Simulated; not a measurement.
# Amorphous Si (76 atoms): a short ab initio trajectory

Aim: follow amorphous Si (76 atoms) for a short time with forces from DFT, then look at structure and electrons in the last frame.

Main program and level: unnamed code; Kohn-Sham DFT, PBE, PAW (set soft_2), plane waves.

## 1. Set-up

The cell holds 76 atoms: 76 Si. Its edges and angles: a = 11.660 Å, b = 11.660 Å, c = 11.660 Å, α = 90.0°, β = 90.0°, γ = 90.0°. 76 atoms (76 Si) placed at random at 2.24 g/cm³, melted at 2500 K for 10 ps at fixed volume with the modified Tersoff potential (Kumagai, Izumi, Hara and Sakai, Comput. Mater. Sci. 39, 457 (2007)). Quenched from 2500 K to 100 K at 50 K/ps and fixed volume, annealed at 700 K for 50 ps, held 5 ps, then minimised at fixed cell.

Before any run, some limits are plain. The quench rate of 50 K/ps is orders of magnitude faster than experiment, which tends to freeze in extra defects. The starting topology of bonds comes from the classical model. Only the Γ point is sampled, in a cell whose shortest periodic width is 12 Å.

## 2. Dynamics started at 900 K

Without a thermostat the total energy must stay constant, which tests forces and time step. The time step is 2.0 fs.

Contents of input.yaml:

```yaml
crystal:
  lattice:
    - [11.6597, 0.0, 0.0]
    - [0.0, 11.6597, 0.0]
    - [0.0, 0.0, 11.6597]
  atoms:
    - { symbol: Si, position: [0.85202, 0.8858, 0.23826] }
    - { symbol: Si, position: [0.79083, 0.18368, 0.2091] }
    - { symbol: Si, position: [0.68373, 0.27191, 0.95416] }
    - { symbol: Si, position: [0.98452, 0.37497, 0.37721] }
    - { symbol: Si, position: [0.89866, 0.82166, 0.05024] }
    - { symbol: Si, position: [0.78322, 0.77888, 0.54401] }
    - { symbol: Si, position: [0.07832, 0.68312, 0.39723] }
    - { symbol: Si, position: [0.2153, 0.88086, 0.96605] }
    - { symbol: Si, position: [0.03884, 0.51787, 0.51288] }
    - { symbol: Si, position: [0.0348, 0.17204, 0.00271] }
    - { symbol: Si, position: [0.72449, 0.69652, 0.87048] }
    - { symbol: Si, position: [0.29861, 0.09381, 0.26478] }
    - { symbol: Si, position: [0.40261, 0.63616, 0.89582] }
    - { symbol: Si, position: [0.85763, 0.68452, 0.71039] }
    - { symbol: Si, position: [0.57104, 0.49904, 0.52895] }
    - { symbol: Si, position: [0.62487, 0.10942, 0.59172] }
    - { symbol: Si, position: [0.49855, 0.57622, 0.18829] }
    - { symbol: Si, position: [0.27192, 0.48469, 0.9319] }
    - { symbol: Si, position: [0.47886, 0.93846, 0.77967] }
    - { symbol: Si, position: [0.45933, 0.99472, 0.5831] }
    - { symbol: Si, position: [0.21641, 0.71469, 0.65792] }
    - { symbol: Si, position: [0.46498, 0.14421, 0.80991] }
    - { symbol: Si, position: [0.80904, 0.96261, 0.93245] }
    - { symbol: Si, position: [0.04228, 0.75951, 0.75956] }
    - { symbol: Si, position: [0.11711, 0.56198, 0.03903] }
    - { symbol: Si, position: [0.80875, 0.38934, 0.26997] }
    - { symbol: Si, position: [0.6314, 0.8766, 0.90256] }
    - { symbol: Si, position: [0.93776, 0.08933, 0.48332] }
    - { symbol: Si, position: [0.49606, 0.87132, 0.42318] }
    - { symbol: Si, position: [0.69463, 0.35674, 0.43927] }
    - { symbol: Si, position: [0.1192, 0.01122, 0.55011] }
    - { symbol: Si, position: [0.26352, 0.80266, 0.16055] }
    - { symbol: Si, position: [0.18688, 0.82965, 0.48688] }
    - { symbol: Si, position: [0.37508, 0.44677, 0.48269] }
    - { symbol: Si, position: [0.22131, 0.50913, 0.60849] }
    - { symbol: Si, position: [0.56705, 0.20222, 0.42171] }
    - { symbol: Si, position: [0.19473, 0.38538, 0.77025] }
    - { symbol: Si, position: [0.60135, 0.70042, 0.49033] }
    - { symbol: Si, position: [0.8713, 0.02579, 0.75133] }
    - { symbol: Si, position: [0.54685, 0.88259, 0.08515] }
    - { symbol: Si, position: [0.29331, 0.11792, 0.56972] }
    - { symbol: Si, position: [0.65217, 0.24985, 0.74863] }
    - { symbol: Si, position: [0.33676, 0.51728, 0.29283] }
    - { symbol: Si, position: [0.06438, 0.74582, 0.96015] }
    - { symbol: Si, position: [0.09576, 0.32884, 0.21099] }
    - { symbol: Si, position: [0.29778, 0.3318, 0.22769] }
    - { symbol: Si, position: [0.8593, 0.22667, 0.73189] }
    - { symbol: Si, position: [0.42695, 0.72402, 0.07743] }
    - { symbol: Si, position: [0.05594, 0.96184, 0.73434] }
    - { symbol: Si, position: [0.80817, 0.5994, 0.25217] }
    - { symbol: Si, position: [0.88471, 0.48607, 0.66301] }
    - { symbol: Si, position: [0.17975, 0.62928, 0.22654] }
    - { symbol: Si, position: [0.93462, 0.06498, 0.28529] }
    - { symbol: Si, position: [0.49468, 0.20108, 0.99857] }
    - { symbol: Si, position: [0.83095, 0.14505, 0.0145] }
    - { symbol: Si, position: [0.99117, 0.375, 0.80633] }
    - { symbol: Si, position: [0.80462, 0.4215, 0.05806] }
    - { symbol: Si, position: [0.27233, 0.19211, 0.76019] }
    - { symbol: Si, position: [0.7852, 0.98448, 0.57281] }
    - { symbol: Si, position: [0.00204, 0.38583, 0.01854] }
    - { symbol: Si, position: [0.586, 0.55457, 0.85806] }
    - { symbol: Si, position: [0.5752, 0.45737, 0.0366] }
    - { symbol: Si, position: [0.6452, 0.88702, 0.26419] }
    - { symbol: Si, position: [0.81258, 0.63463, 0.0458] }
    - { symbol: Si, position: [0.10369, 0.12672, 0.19145] }
    - { symbol: Si, position: [0.87008, 0.28442, 0.53095] }
    - { symbol: Si, position: [0.15736, 0.0637, 0.87732] }
    - { symbol: Si, position: [0.6188, 0.09418, 0.26287] }
    - { symbol: Si, position: [0.36657, 0.24282, 0.42031] }
    - { symbol: Si, position: [0.63289, 0.67817, 0.29262] }
    - { symbol: Si, position: [0.38833, 0.3638, 0.04785] }
    - { symbol: Si, position: [0.8898, 0.74104, 0.37274] }
    - { symbol: Si, position: [0.31149, 0.89816, 0.33642] }
    - { symbol: Si, position: [0.46108, 0.06266, 0.1376] }
    - { symbol: Si, position: [0.66977, 0.44841, 0.70121] }
    - { symbol: Si, position: [0.32818, 0.80442, 0.81206] }
kpoints:
  mp_grid: { grid: [1, 1, 1] }
hamiltonian:
  xc: pbe
scf:
  occupations: { method: fermi_dirac, width: 0.025 }
output:
  forces: true
md:
  timestep: 2.0
  n_steps: 189
  ensemble: nve
  temperature: 900
  initial_velocities: maxwell_boltzmann
  seed: 4238
```

Run with:

```console
$ dft run input.yaml --threads 4 --pin off --max-ram 8192MiB --backend cpu --events-out ev --progress --plain --runs-dir out
```

Numbers of over 12 decimals in the logs are rounded to 6 here.

What it wrote:

```text
Warning: md: disabling space-group detection — thermal motion breaks the input geometry's symmetry, so no spatial operation reduces the k-mesh or symmetrises the density; time reversal is kept, so that k and −k are solved as one point where they differ and the mesh holds both, and exact exchange and, on two spinor components, a DFT+U term hold to it where the run has them: [...]
Engine: dft, aarch64-unknown-linux-gnu
Pseudopotentials: kind: paw
Pseudopotential: Si, paw, valence charge 4, recommended cutoff 420 eV (normal), Si.paw
[... 5 lines on functional and potentials left out ...]
Crystal: 76 atoms, lattice volume = 1585.120 Å³
Basis set: ecut = 420 eV, 31103 PW (Γ), exchange–correlation on 160×160×160 points (8 copies of the dense FFT grid, shifted against one another)
Bands: 228, of which v1, the nominal top of the filled ones, is band 152 counted from 1 (151 counted from 0)
Symmetry: 1 space group operations
k-points: 1
[... 3 lines on functional and potentials left out ...]
Initial density: superposition of atomic densities (neutral atoms: chi_scale 0, normalization atom), corrected by the library's trained network
Initial wavefunctions: pseudopotential atomic-orbital guess
Functional: x = pbe(κ = 0.804, μ = 0.219515), c = pbe(β = 0.066725)
SCF iter   1: F=—  HF=-48300.904945 eV  |F-HF|=—  |Δ(HF+E_count)|=         —  Δρ=4.14e-3  dr2=1.08e0  ethr=1.77e-3  ⟨swp⟩=6.0  Hψ=1059  notcnv=0  defer=34
preconditioner: auto → Resta (q_TF=auto, 2.072 Å⁻¹)  ε∞=5.8  [insulator: Δε(μ)=0.114 eV  Ē_g=7.456 eV  σ=0.025 eV  W_gap=0.81  n_scr=250 (ndim 8)  ℏωp=16.3 eV  f_vac=0.002  D(μ)=13.66/eV (n_scr^D=56)  ε∞_Penn≈5.8]
SCF iter   2: F=—  HF=-48300.796899 eV  |F-HF|=—  |Δ(HF+E_count)|=   1.08e-1  Δρ=1.96e-3  dr2=1.22e-1  ethr=3.56e-4  ⟨swp⟩=1.0  Hψ=263  notcnv=0  defer=59
preconditioner: auto → Kerker (q_TF=auto, 2.072 Å⁻¹)  [metal: Δε(μ)=0.046 eV  Ē_g=7.452 eV  σ=0.025 eV  W_gap=0.43  n_scr=250 (ndim 8)  ℏωp=16.3 eV  f_vac=0.002  D(μ)=33.01/eV (n_scr^D=178)]
SCF iter   3: F=—  HF=-48300.785220 eV  |F-HF|=—  |Δ(HF+E_count)|=   1.17e-2  Δρ=8.35e-4  dr2=2.63e-2  ethr=4.02e-5  ⟨swp⟩=3.0  Hψ=269  notcnv=0  defer=67
SCF iter   4: F=—  HF=-48300.785187 eV  |F-HF|=—  |Δ(HF+E_count)|=   3.22e-5  Δρ=1.89e-4  dr2=1.98e-3  ethr=8.64e-6  ⟨swp⟩=3.0  Hψ=312  notcnv=0  defer=67
SCF iter   5: F=—  HF=-48300.785814 eV  |F-HF|=—  |Δ(HF+E_count)|=   6.27e-4  Δρ=6.78e-5  dr2=3.49e-4  ethr=6.52e-7  ⟨swp⟩=2.0  Hψ=246  notcnv=0  defer=67
SCF iter   6: F=—  HF=-48300.785924 eV  |F-HF|=—  |Δ(HF+E_count)|=   1.09e-4  Δρ=2.41e-5  dr2=5.44e-5  ethr=1.15e-7  ⟨swp⟩=2.0  Hψ=241  notcnv=0  defer=67
SCF iter   7: F=—  HF=-48300.786051 eV  |F-HF|=—  |Δ(HF+E_count)|=   1.28e-4  Δρ=9.17e-6  dr2=6.94e-6  ethr=1.79e-8  ⟨swp⟩=2.0  Hψ=308  notcnv=0  defer=67
SCF iter   8: F=—  HF=-48300.786054 eV  |F-HF|=—  |Δ(HF+E_count)|=   3.04e-6  Δρ=3.20e-6  dr2=7.80e-7  ethr=2.28e-9  ⟨swp⟩=3.0  Hψ=314  notcnv=0  defer=67
SCF iter   9: F=—  HF=-48300.786055 eV  |F-HF|=—  |Δ(HF+E_count)|=   3.03e-7  Δρ=1.16e-6  dr2=1.24e-7  ethr=2.56e-10  ⟨swp⟩=2.0  Hψ=244  notcnv=0  defer=67
SCF iter  10: F=-48300.786055 eV  HF=-48300.786055 eV  |F-HF|=2.27e-9  |Δ(HF+E_count)|=   3.32e-8  Δρ=4.25e-7  dr2=1.30e-8  ethr=2.50e-11  ⟨swp⟩=4.0  Hψ=618  notcnv=0
SCF 1 converged in 10 iterations: F = -48300.786055 eV  dr2 = 1.30e-8
  greatest PAW one-centre occupation: 0.665 electrons in one spin orbital (limit 2), on the Si atom at site 44 (counted from 0), in its partial waves of l = 0
md step     0: t =     0.00 fs  T =   900.0 K  F+E_penalty+E_count = -48300.78605481 eV  E_kin = 8.725050 eV  conserved = -48292.06100488 eV  (10 SCF iters)
[... from here on, the SCF cycles and remarks between the steps are left out ...]
md step     1: t =     2.00 fs  T =   889.7 K  F+E_penalty+E_count = -48300.68566845 eV  E_kin = 8.625300 eV  conserved = -48292.06036823 eV  (8 SCF iters)
md step     2: t =     4.00 fs  T =   854.5 K  F+E_penalty+E_count = -48300.34195213 eV  E_kin = 8.283597 eV  conserved = -48292.05835465 eV  (8 SCF iters)
md step     3: t =     6.00 fs  T =   797.6 K  F+E_penalty+E_count = -48299.78719657 eV  E_kin = 7.732098 eV  conserved = -48292.05509844 eV  (8 SCF iters)
md step     4: t =     8.00 fs  T =   724.4 K  F+E_penalty+E_count = -48299.07349390 eV  E_kin = 7.022637 eV  conserved = -48292.05085651 eV  (8 SCF iters)
md step     5: t =    10.00 fs  T =   641.8 K  F+E_penalty+E_count = -48298.26840140 eV  E_kin = 6.222364 eV  conserved = -48292.04603702 eV  (4 SCF iters)
md step     6: t =    12.00 fs  T =   557.7 K  F+E_penalty+E_count = -48297.44825150 eV  E_kin = 5.407053 eV  conserved = -48292.04119884 eV  (4 SCF iters)
md step     7: t =    14.00 fs  T =   479.9 K  F+E_penalty+E_count = -48296.68938050 eV  E_kin = 4.652411 eV  conserved = -48292.03696992 eV  (3 SCF iters)
md step     8: t =    16.00 fs  T =   415.1 K  F+E_penalty+E_count = -48296.05839879 eV  E_kin = 4.024481 eV  conserved = -48292.03391799 eV  (3 SCF iters)
md step     9: t =    18.00 fs  T =   368.4 K  F+E_penalty+E_count = -48295.60339836 eV  E_kin = 3.570984 eV  conserved = -48292.03241450 eV  (4 SCF iters)
md step    10: t =    20.00 fs  T =   342.0 K  F+E_penalty+E_count = -48295.34819013 eV  E_kin = 3.315648 eV  conserved = -48292.03254241 eV  (7 SCF iters)
md step    11: t =    22.00 fs  T =   336.0 K  F+E_penalty+E_count = -48295.29099649 eV  E_kin = 3.256912 eV  conserved = -48292.03408411 eV  (3 SCF iters)
md step    12: t =    24.00 fs  T =   347.7 K  F+E_penalty+E_count = -48295.40770165 eV  E_kin = 3.371090 eV  conserved = -48292.03661198 eV  (3 SCF iters)
md step    13: t =    26.00 fs  T =   373.3 K  F+E_penalty+E_count = -48295.65837118 eV  E_kin = 3.618746 eV  conserved = -48292.03962482 eV  (4 SCF iters)
md step    14: t =    28.00 fs  T =   407.7 K  F+E_penalty+E_count = -48295.99498293 eV  E_kin = 3.952307 eV  conserved = -48292.04267614 eV  (3 SCF iters)
md step    15: t =    30.00 fs  T =   445.9 K  F+E_penalty+E_count = -48296.36841421 eV  E_kin = 4.322957 eV  conserved = -48292.04545754 eV  (4 SCF iters)
md step    16: t =    32.00 fs  T =   483.3 K  F+E_penalty+E_count = -48296.73354231 eV  E_kin = 4.685747 eV  conserved = -48292.04779500 eV  (3 SCF iters)
md step    17: t =    34.00 fs  T =   516.0 K  F+E_penalty+E_count = -48297.05231076 eV  E_kin = 5.002710 eV  conserved = -48292.04960076 eV  (3 SCF iters)
md step    18: t =    36.00 fs  T =   541.0 K  F+E_penalty+E_count = -48297.29536146 eV  E_kin = 5.244542 eV  conserved = -48292.05081979 eV  (3 SCF iters)
md step    19: t =    38.00 fs  T =   556.2 K  F+E_penalty+E_count = -48297.44307490 eV  E_kin = 5.391683 eV  conserved = -48292.05139223 eV  (4 SCF iters)
md step    20: t =    40.00 fs  T =   560.7 K  F+E_penalty+E_count = -48297.48657390 eV  E_kin = 5.435319 eV  conserved = -48292.05125501 eV  (9 SCF iters)
md step    21: t =    42.00 fs  T =   554.8 K  F+E_penalty+E_count = -48297.42860821 eV  E_kin = 5.378220 eV  conserved = -48292.05038775 eV  (4 SCF iters)
md step    22: t =    44.00 fs  T =   540.0 K  F+E_penalty+E_count = -48297.28358278 eV  E_kin = 5.234691 eV  conserved = -48292.04889175 eV  (3 SCF iters)
md step    23: t =    46.00 fs  T =   518.7 K  F+E_penalty+E_count = -48297.07573745 eV  E_kin = 5.028712 eV  conserved = -48292.04702556 eV  (3 SCF iters)
[...]
md step   182: t =   364.00 fs  T =   428.5 K  F+E_penalty+E_count = -48296.19555445 eV  E_kin = 4.153885 eV  conserved = -48292.04166895 eV  (3 SCF iters)
md step   183: t =   366.00 fs  T =   407.4 K  F+E_penalty+E_count = -48295.98976692 eV  E_kin = 3.949364 eV  conserved = -48292.04040339 eV  (4 SCF iters)
md step   184: t =   368.00 fs  T =   393.6 K  F+E_penalty+E_count = -48295.85559371 eV  E_kin = 3.815947 eV  conserved = -48292.03964643 eV  (3 SCF iters)
md step   185: t =   370.00 fs  T =   388.4 K  F+E_penalty+E_count = -48295.80489800 eV  E_kin = 3.765380 eV  conserved = -48292.03951810 eV  (3 SCF iters)
md step   186: t =   372.00 fs  T =   391.9 K  F+E_penalty+E_count = -48295.83963267 eV  E_kin = 3.799601 eV  conserved = -48292.04003163 eV  (3 SCF iters)
md step   187: t =   374.00 fs  T =   403.4 K  F+E_penalty+E_count = -48295.95164623 eV  E_kin = 3.910555 eV  conserved = -48292.04109135 eV  (3 SCF iters)
md step   188: t =   376.00 fs  T =   421.0 K  F+E_penalty+E_count = -48296.12417729 eV  E_kin = 4.081663 eV  conserved = -48292.04251420 eV  (3 SCF iters)
md step   189: t =   378.00 fs  T =   442.6 K  F+E_penalty+E_count = -48296.33472325 eV  E_kin = 4.290658 eV  conserved = -48292.04406515 eV  (8 SCF iters)
NSCF: frozen V_eff on 1 k-points
the band table was solved once a step of the walk had ended and its energy, with any forces and stress, was formed, with the checks that follow a solve (1055 applications of the Hamiltonian). They found nothing against the state; the energy, forces and stress were not computed again (output.eigenvalues in the input reference)
SCF converged after 8 iterations
Free energy (F): -48296.334723 eV
Harris-Foulkes:  -48296.334723 eV  (|F-HF|=2.85e-8)
Internal energy: -48296.333236 eV  (E = F + TS)
E sigma→0 (E₀):  -48296.333980 eV
Entropy (-TS):   -0.001487 eV (-0.020 meV/atom)
Fermi energy:    5.921135 eV
--- Per-component energies (eV) ---
  E_band       = 267.748963
  E_kinetic    = 3011.299440
  E_local      = -2553.834383  (includes V_loc(G=0)·N_el)
  E_nonlocal   = 1960.312779
  E_hartree    = 773.328021
  E_xc         = -4172.198607
  E_vxc        = -3522.245266  (∫ρ·V_xc dr)
  E_paw        = -38956.438867  (= ΣΔE_a)
  E_vpaw       = -174.440894  (= ΣTr[D̂ρ^β])
  E_aug_tail   = 0.000484  (compensation charges beyond the density's cutoff)
  E_ewald      = -8358.802104
  E_smearing   = -0.001487  (= −TS)
  E_closure    = -0.000000  (closes the sum)
  Σ components = -48296.334723   (vs F -48296.334723, Δ=0.00e0)
--- Forces (eV/Å), atoms counted from 1 ---
  atom   1  Si     0.57135351    -0.68234710     0.15547582
  atom   2  Si     0.75401555    -1.87500413    -0.20103082
  atom   3  Si     0.52617651     0.16587828     0.99323352
  atom   4  Si    -0.30588762     0.38323812    -0.68403456
  atom   5  Si     0.17502689    -0.78889119     0.31504744
  atom   6  Si     0.92739142     0.88871184    -0.38957098
  atom   7  Si    -0.64908828     0.59727325     0.36793969
  atom   8  Si     0.03467722    -0.92891359    -0.20069656
  atom   9  Si     0.42037509     0.52725849     0.39466781
  atom  10  Si    -0.39458434     0.20072230     0.05384664
  atom  11  Si    -0.74802121    -0.20341575     2.05934041
  atom  12  Si    -1.11442294     0.62167749    -0.15793236
  atom  13  Si    -1.23334665    -0.54924694     0.42048684
  atom  14  Si     2.05364547    -0.02636932    -1.44153896
[...]
atom  75  Si    -0.26262002     0.45405937     0.18495968
  atom  76  Si    -0.28118396    -1.22847362     0.69496723
  max |Σ_I F_I| component: 2.41e-5 eV/Å
--- Band table (eV) ---
  k-point 0: bands = ["-6.2031", "-5.5569", "-5.4697", "-5.3841", [... 212 levels ...], "9.4742", "9.5157", "9.5905", "9.6090", "9.6564", "9.7208", "9.7340", "9.7836", "9.7851", "9.8464", "9.9243", "9.9694"]
--- MD trajectory: 189 steps, t = 0.0 → 378.0 fs ---
  final state: T = 442.6 K   F+E_penalty+E_count = -48296.33472325 eV   E_kin = 4.290658 eV
  conserved energy: peak-to-peak 2.859e-2 eV (3.762e-4 eV/atom) over 378.0 fs
```

Elapsed: 14 min, on 4 threads of Arm Neoverse V2, shared host; peak memory 1.4 GiB; 54 min of CPU time.

The program notes that it switched symmetry off.

Rows from the run:

| time (fs) | T (K) | potential (meV/atom) | conserved (meV/atom) |
| --- | --- | --- | --- |
| 0.0 | 900 | 0.0 | 0.00 |
| 26.0 | 373 | 67.5 | 0.28 |
| 50.0 | 469 | 55.2 | 0.23 |
| 76.0 | 488 | 52.7 | 0.18 |
| 100.0 | 457 | 56.8 | 0.23 |
| 126.0 | 519 | 48.8 | 0.22 |
| 152.0 | 472 | 54.8 | 0.22 |
| 176.0 | 498 | 51.4 | 0.23 |
| 202.0 | 550 | 44.9 | 0.23 |
| 226.0 | 524 | 48.2 | 0.22 |
| 252.0 | 478 | 54.1 | 0.22 |
| 278.0 | 474 | 54.5 | 0.22 |
| 302.0 | 508 | 50.2 | 0.22 |
| 328.0 | 536 | 46.7 | 0.23 |
| 352.0 | 580 | 41.0 | 0.16 |
| 378.0 | 443 | 58.6 | 0.22 |

Mean square displacement from the first frame to the last: Si 0.12 Å².

Mean square displacement, Si against time lag:

time lag (fs), mean square displacement, Si (Å²) and a bar:
```
      2.0      0.000 
      8.0      0.003 #
     16.0      0.010 ##
     24.0      0.022 ####
     40.0      0.046 #########
     48.0      0.057 ###########
     56.0      0.066 #############
     64.0      0.073 ###############
     72.0      0.080 ################
     80.0      0.088 ##################
     88.0      0.096 ###################
    102.0      0.111 ######################
    110.0      0.120 ########################
    118.0      0.127 ##########################
    126.0      0.133 ###########################
    134.0      0.137 ############################
    142.0      0.140 ############################
    150.0      0.142 #############################
    166.0      0.146 #############################
    174.0      0.147 ##############################
    182.0      0.148 ##############################
    190.0      0.149 ##############################
```

Over the second half of 378 fs the temperature averages 513 K with swings of 49 K r.m.s. The conserved energy stays within 0.38 meV/atom, peak to peak. The atoms reach a mean square displacement of 0.12 Å² at the end; the farthest move is 1.56 Å. The mean temperature of 513 K lies well off the 900 K of the input: without a thermostat, part of the starting kinetic energy flows into potential energy (about half from a start near a minimum). The count of bonds goes from 158 in the first frame to 155 in the last, by one set of cutoffs: 5 pairs passed out of them and 2 came within. The run spans 0.38 ps, too short for its means to be equilibrium values.

[end of part 1 of 2]

[Logs are printed without paths, hosts, clocks, repeated set-up lines and the standing remarks that a program may print on its own settings, such as how far it seeks lower states.]

[Hosts, paths, dates, database ids (printed as entryN), source tags and the programs' standing remarks are cut or masked in the printed files.]
